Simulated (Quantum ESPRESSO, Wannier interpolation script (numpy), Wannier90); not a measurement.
# Ir: Hall response under strain, part 2 of 2

Aim: follow the Hall conductivities of Ir as the cell is strained.

Quantum ESPRESSO and Wannier90; PBE, plane waves, spinors with spin–orbit coupling; Wannier interpolation.

So far. Step 6 (Berry-phase sums): On the meshes from coarse to fine the spin Hall component z:xy at 300 K reads 283, 283 and 286 (hbar/e) S/cm. The last step changes it by under 1 %, so at the Fermi energy the sum has settled for this model. Step 7 (The state with spin–orbit coupling, Quantum ESPRESSO): The run, held to time reversal, converged; its Fermi energy lies at 26.14 eV on this program's zero.

The database entry behind the starting cell differs from later determinations by our own check (0.1 to 0.3 % short, probably kX units), so it need not match the best structure at ambient conditions.

## Step 9: Berry-phase sums

Level of this step: Wannier interpolation of PBE plane-wave DFT on spinors with spin-orbit coupling, PseudoDojo norm-conserving fully relativistic potentials; rigid bands, intrinsic parts (Wannier interpolation script (numpy)).

The same sums are made on Wannier90's model.

The input, berry.in:

```
seed = w
model = wannier90
reduce_mesh = true
fermi_energy = 26.14114
temperature = 300
threads = 8
electrons = 9
meshes = 42 42 42  96 96 96  144 144 144
outer_window = 14.76 69.41
frozen_window = 14.76 29.14
broadening = 0.05
```

Started as:

```
$ python berry.py berry.in
```

Output:

```text
Wannier interpolation of Berry-phase quantities

 bands 38, functions 18, k-points 216 (6 6 6), neighbours 12
 states in the outer window: 32 to 36; frozen: 10 to 12
 subspace: Omega_I = 14.5594 A^2 [...]; least singular value of the projections 8.86e-02; [...]; share on the trial orbitals 0.9897
 total spread 24.9814 A^2
   n      centre (A)                     spread (A^2)
   1    0.0000    0.0000    0.0000     1.9034
   2    0.0000    0.0000    0.0000     1.9034
   3    0.0000    0.0000    0.0000     2.1463
   4    0.0000    0.0000    0.0000     2.1463
   5    0.0000    0.0000    0.0000     2.0793
   6    0.0000    0.0000    0.0000     2.0793
[...]
sums are averaged over 32 operations of the point group (16 with time reversal)
 Fermi level of the model for 9 electrons at 300 K: 26.1777 eV (+37 meV from the typed one)
 model ready after 4 s

 anomalous Hall conductivity at the Fermi level (S/cm)
   mesh            T = 0: yz          zx          xy    |  T: yz          zx          xy       seconds   points summed
   42   42   42          0.0         0.0         0.0  |         0.0         0.0         0.0       4.3     74088
   96   96   96          0.0         0.0         0.0  |         0.0         0.0         0.0       4.5     75384
  144  144  144          0.0         0.0         0.0  |         0.0         0.0         0.0      13.4    229608
 mesh 42 42 42: spin Hall z:xy x:yz y:zx     607.2     201.2     188.8; orbital    5513.5    4696.4    4400.4; Nernst   0.000   0.000   0.000
 mesh 96 96 96: spin Hall z:xy x:yz y:zx     608.0     198.9     187.9; orbital    5515.9    4704.5    4398.9; Nernst   0.000   0.000   0.000
 mesh 144 144 144: spin Hall z:xy x:yz y:zx     608.0     199.8     190.9; orbital    5521.4    4704.5    4396.8; Nernst   0.000   0.000   0.000
 largest part removed by the averaging on the shifted mesh 42 42 42 (noise of model and mesh): ahc 0, shc 11, ohc 18

 at the Fermi level, T = 300 K: states below 9.000, density of states 0.923 /eV a cell
[...]
plasma energies xx yy zz (eV):   10.090   10.090    9.742
[...]
spin Hall conductivity ((hbar/e) S/cm); rows current, columns field
   x         0.0        0.0        0.0
             0.0        0.0      199.8
             0.0     -190.9        0.0
   y         0.0        0.0     -199.8
             0.0        0.0        0.0
           190.9        0.0        0.0
   z         0.0      608.0        0.0
          -608.0        0.0        0.0
             0.0        0.0        0.0
 orbital (atom-centred) Hall conductivity ((hbar/e) S/cm); rows current, columns field
   x         0.0        0.0        0.0
             0.0        0.0     4704.5
             0.0    -4396.8        0.0
   y         0.0        0.0    -4704.5
             0.0        0.0        0.0
          4396.8        0.0        0.0
   z         0.0     5521.4        0.0
         -5521.4        0.0        0.0
             0.0        0.0        0.0
[...]
done after 26 s
```

Wall time 27 s (8 threads of Intel Xeon 6975P-C (Granite Rapids), shared host); peak memory 0.34 GiB; 3.2 min of CPU time.

Counting electrons on the dense mesh moves the Fermi energy by +37 meV from the typed one; the mesh and smearing of the self-consistent run and the miss of the model all enter. All sums of the script use the moved value.

The model follows the run's bands within 1.5 eV of the Fermi energy to 16 meV r.m.s. and 106 meV at worst, inside the 50 and 400 meV that were set as limits.

On the meshes from coarse to fine the spin Hall component z:xy at 300 K reads 607, 608 and 608 (hbar/e) S/cm. The last step changes it by under 1 %, so at the Fermi energy the sum has settled for this model.

## Step 10: The other members

The remaining members follow the same steps, on meshes that follow the cell. Their meshes and the values on the three meshes of the zone sum are listed; a run whose values don't stand shows the reason.

```tsv
run	SCF mesh	Wannier mesh	finest sum	spin Hall value on the three meshes
axial strain -0.030	9×9×9	6×6×6	144×144×144	528, 526, 526
axial strain -0.020	9×9×9	6×6×6	144×144×144	452, 452, 452
axial strain -0.010	9×9×9	6×6×6	144×144×144	363, 364, 369
axial strain +0.010	9×9×9	6×6×6	144×144×144	220, 219, 221
axial strain +0.020	9×9×9	6×6×6	144×144×144	167, 160, 165
axial strain +0.030	9×9×9	6×6×6	144×144×144	132, 123, 128
axial strain +0.040	9×9×9	6×6×6	144×144×144	103, 96, 99
```

## Step 11: The runs together

```tsv
run	spin Hall conductivity ((hbar/e) S/cm)	miss along the path near the Fermi energy, r.m.s. (eV)
unstrained	286	0.013
axial strain -0.040	608	0.0155
axial strain -0.030	526	0.0109
axial strain -0.020	452	0.012
axial strain -0.010	369	0.0144
axial strain +0.010	221	0.0154
axial strain +0.020	165	0.0131
axial strain +0.030	128	0.0124
axial strain +0.040	99	0.013
```

The runs together, line z:xy. The spin Hall conductivity, z:xy by shift of the Fermi energy, zero at the neutral filling; values in (hbar/e) S/cm:

```tsv
shift of the Fermi energy (eV)	unstrained	axial strain -0.040	axial strain -0.030	axial strain -0.020	axial strain -0.010	axial strain +0.010
-1.50	-516	-166	-243	-330	-428	-610
-1.35	-618	-146	-241	-344	-474	-790
-1.20	-705	-101	-204	-324	-483	-946
-1.05	-533	-47	-143	-245	-369	-674
-0.90	-391	9.1	-87.5	-188	-301	-476
-0.75	-300	67	-39	-136	-227	-369
-0.60	-212	125	27	-59.7	-144	-275
-0.45	-116	217	125	35.8	-48.6	-177
-0.30	-5.7	317	250	154	64.5	-66.8
-0.15	126	444	384	302	202	63.5
0.00	286	608	526	452	369	221
0.15	477	800	711	628	546	411
0.30	685	1016	925	844	764	612
0.45	900	1256	1154	1066	981	835
0.60	1144	1580	1456	1343	1241	1082
0.75	1560	1884	1826	1757	1668	1466
0.90	1936	2063	2068	2057	2016	1834
1.05	1971	2026	2051	2062	2035	1874
1.20	1858	1873	1897	1914	1903	1774
1.35	1667	1660	1685	1696	1689	1606
1.50	1484	1432	1472	1500	1506	1456
```

The three components z:xy, x:yz and y:zx, in (ħ/e) S/cm:

```tsv
run	z:xy	x:yz	y:zx
unstrained	286	286	286
axial strain -0.040	608	200	191
axial strain -0.030	526	203	210
axial strain -0.020	452	213	227
axial strain -0.010	369	244	260
axial strain +0.010	221	329	304
axial strain +0.020	165	373	313
axial strain +0.030	128	436	356
axial strain +0.040	99	490	391
```

## Step 12: A fit, tried on a run left out

If no state crosses the Fermi energy abruptly, the value should move smoothly with the strain ε, and a parabola σ = c0 + c1 ε + c2 ε² should hold the slope and its change. Runs flagged as in doubt, or whose last mesh step exceeds 10 %, are not used. The run “axial strain -0.030” is left out of the fit.

```tsv
ε	computed ((hbar/e) S/cm)	fit	residual
-0.040	608	617	-9
-0.020	452	438	14
-0.010	369	360	9
0.000	286	290	-4
0.010	221	229	-8
0.020	165	175	-10
0.030	128	129	-1
0.040	99	91	8
```

Least squares gives c0 = 290.3, c1 = -6573 and c2 = 39710 (hbar/e) S/cm, with an r.m.s. residual of 8.7. At ε = -0.030 the fit gives (290.3) + (-6573) × (-0.030) + (39710) × (-0.030)² = 523, and the run left out has 526.

## Step 13: Summary of results

* spin Hall conductivity z:xy, unstrained: 286 (hbar/e) S/cm
* spin Hall conductivity z:xy, axial strain -0.040: 608 (hbar/e) S/cm
* spin Hall conductivity z:xy, axial strain -0.030: 526 (hbar/e) S/cm
* spin Hall conductivity z:xy, axial strain -0.020: 452 (hbar/e) S/cm
* spin Hall conductivity z:xy, axial strain -0.010: 369 (hbar/e) S/cm
* spin Hall conductivity z:xy, axial strain +0.010: 221 (hbar/e) S/cm
* spin Hall conductivity z:xy, axial strain +0.020: 165 (hbar/e) S/cm
* spin Hall conductivity z:xy, axial strain +0.030: 128 (hbar/e) S/cm
* spin Hall conductivity z:xy, axial strain +0.040: 99 (hbar/e) S/cm

**Reading.** The component that moves most, z:xy, spans 99 to 608 (ħ/e) S/cm over the 9 runs whose values stand. The fit misses the run left out by 3 (hbar/e) S/cm, against a spread of 509 over the series. All runs share the errors of the recipe, which such a test can't show. Axial strain changes the main axis by the stated share at fixed volume. Only the intrinsic part is computed; wherever there are carriers, scattering adds side-jump and skew parts of either sign.

[Logs and program files are shortened in this print: banners, set-up blocks, solver, clock and traceback lines can be left out without a mark of their own.]

[Logs are printed without paths, hosts, clocks, repeated set-up lines and the standing remarks that a program may print on its own settings, such as how far it seeks lower states.]

[Hosts, paths, dates, database ids (printed as entryN), source tags and the programs' standing remarks are cut or masked in the printed files.]

[Where a cell is said to come from a database of computed structures, the database is the Materials Project.]

[Lattice constants of own cells that a recipe calls measured were typed without a cited source.]

[This study's Quantum ESPRESSO runs used version 7.5.]
